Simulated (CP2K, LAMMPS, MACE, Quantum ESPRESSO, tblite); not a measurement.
**Al in place of B in glassy B2O3 (85 atoms): do the methods agree on the site?**

Aim: compare the energies of Al in place of B at unlike sites of glassy B2O3 (85 atoms), with plane waves as the reference.

The results are calculated values.

## (1) Set-up

The cell holds 85 atoms (34 B and 51 O), with edges of 10.30, 10.30 and 10.30 Å. Recipe: 85 atoms (34 B, 51 O) placed at random at 1.8 g/cm³, melted at 3000 K for 20 ps at fixed volume with the Buckingham and Coulomb pair potential of Guillot and Sator (Geochim. Cosmochim. Acta 71, 1249 (2007)) with the boron terms of Wang et al. (J. Non-Cryst. Solids 498, 294 (2018)). Quenched from 3000 K to 300 K at 10 K/ps and fixed volume, held 5 ps. Then the atoms were relaxed with MACE MP-0b3 medium in the fixed cell.

## (2) The reference input

Quantum ESPRESSO 7.5: Kohn-Sham DFT, PBE, SSSP efficiency 1.3.0 pseudopotentials, plane waves. Its input, pw.in, for the unchanged cell:

```
&control
  calculation = 'scf'
  pseudo_dir = './pseudo'
  outdir = './tmp'
  disk_io = 'none'
  tprnfor = .true.
  tstress = .true.
/
&system
  ibrav = 0
  nat = 85
  ntyp = 2
  ecutwfc = 60
  ecutrho = 480
  nosym = .true.
  occupations = 'smearing'
  smearing = 'fd'
  degauss = 0.003675
/
&electrons
  conv_thr = 4.3e-07
  electron_maxstep = 100
  mixing_beta = 0.4
  mixing_mode = 'plain'
  diagonalization = 'david'
/
ATOMIC_SPECIES
B 10.810 B.upf
O 15.999 O.upf
CELL_PARAMETERS angstrom
10.29710 0.00000 0.00000
0.00000 10.29710 0.00000
0.00000 0.00000 10.29710
ATOMIC_POSITIONS crystal
B 0.09542 0.98274 0.40681
B 0.25246 0.19032 0.42953
B 0.05205 0.42087 0.60499
B 0.73666 0.33543 0.80362
[... 79 atom lines left out ...]
O 0.24642 0.30785 0.36553
O 0.17902 0.64981 0.12640
K_POINTS gamma
```

```console
$ OMP_NUM_THREADS=1 mpirun -np 2 pw.x -in pw.in > output.txt
```

Run time: 2.9 min. Hardware: 2 MPI ranks of Arm Neoverse V1, shared host; peak memory 2.6 GiB; 5.7 min of CPU time.

It converged with an r.m.s. force component of 0.064 eV/Å and a pressure of -1.4 GPa.

## (3) The levels

The levels share the cells and solve them as single points, though not every level runs every cell. CPU time is summed over a level's finished runs, on a host shared with the other runs, so it is rough; the force column is the median over cells of the r.m.s. difference of force components from the reference.

| level | basis or training data | k-points | runs finished | CPU time | peak memory (GiB) | force difference (meV/Å) |
| --- | --- | --- | --- | --- | --- | --- |
| QE, PBE | plane waves, SSSP efficiency, 60/480 Ry | Γ | 4 of 4 | 27 min | 2.7 | reference |
| CP2K double zeta, PBE | DZVP-UZH, GTH-PBE potentials, 600 Ry | Γ | 3 of 3 | - | - | 120 |
| tblite GFN1-xTB | tight binding with its own dispersion term | Γ | 3 of 3 | - | - | 171 |
| MACE MP-0b2 small | trained on PBE(+U) plane-wave data | - | 4 of 4 | - | - | 75 |
| MACE MP-0b3 medium | trained on PBE(+U) plane-wave data | - | 4 of 4 | - | - | 64 |

The reference's own r.m.s. force component runs from 64 to 77 meV/Å over these cells. MACE MP-0b3 medium relaxed the atoms, so in the cells that it relaxed its own forces are small, and its entry isn't an independent test there.

## (4) The sites

Each changed cell was relaxed with MACE MP-0b3 medium before the single points. Neighbours are the site's nearest atoms before the change.

| site | nearest atoms | their mean distance (Å) | atoms within 6 Å | largest move on relaxing (Å) | longest force left in the reference (eV/Å) |
| --- | --- | --- | --- | --- | --- |
| B1 | O3 | 1.38 | 67 | 1.17 | 0.29 |
| B30 | O3 | 1.38 | 70 | 0.54 | 0.25 |
| B34 | O3 | 1.37 | 73 | 1.31 | 0.25 |

## (5) Site energies

All changed cells hold the same atoms, so within one level their energies compare with no chemical potential. Energies in eV, less that of B1, the reference's cheapest site; the last column is the largest deviation from the reference once each row's mean is taken off.

| level | B1 | B30 | B34 | cheapest | largest deviation |
| --- | --- | --- | --- | --- | --- |
| QE, PBE | 0.00 | 0.38 | 0.56 | B1 | - |
| CP2K double zeta, PBE | 0.00 | 0.38 | 0.59 | B1 | 0.02 |
| tblite GFN1-xTB | 0.00 | 0.49 | -0.03 | B34 | 0.43 |
| MACE MP-0b2 small | 0.00 | 0.50 | 0.36 | B1 | 0.18 |
| MACE MP-0b3 medium | 0.00 | 0.57 | 0.53 | B1 | 0.13 |

## (6) Findings

In the reference the cheapest site is B1 (O3) and the dearest B34 (O3), 0.56 eV higher. 3 of the 4 other levels pick the same cheapest site; tblite GFN1-xTB picks B34. CP2K double zeta, PBE follows the reference most closely (0.02 eV at worst) and tblite GFN1-xTB least (0.43 eV).

The other programs at PBE deviate by 0.02 eV at most, the learned potentials by 0.13 to 0.18 eV. The reference's gap of 5.76 eV in the unchanged cell becomes 5.45 eV (B1), 5.69 eV (B30) and 5.46 eV (B34).

Caveats: The geometries are those of MACE MP-0b3 medium; forces of up to 0.29 eV/Å remain in the reference, so relaxing in DFT would lower the energies, by amounts that can differ from site to site. For MACE MP-0b3 medium alone these are relaxed energies. Defects interact with their periodic images. Atoms moved by over 1 Å in some relaxations, so part of the differences can come from the host's rearranging. Only 3 of the 34 B sites are compared. Learned potentials don't solve for electrons, so the charge or spin state of a defect can't be set in them. The quench rate of 10 K/ps is many orders above laboratory rates, so the cell is likely richer in defects and strain than a real sample. The reference samples only Γ, in a cell whose shortest periodic width is 10 Å. The reference isn't exact: its cutoffs and mesh weren't converged further here. Where levels are smeared, the DFT runs use Fermi–Dirac occupations at 580 K (0.05 eV), and energies are free energies.

[Logs are printed without paths, hosts, clocks, repeated set-up lines and the standing remarks that a program may print on its own settings, such as how far it seeks lower states.]

[Hosts, paths, dates, database ids (printed as entryN), source tags and the programs' standing remarks are cut or masked in the printed files.]
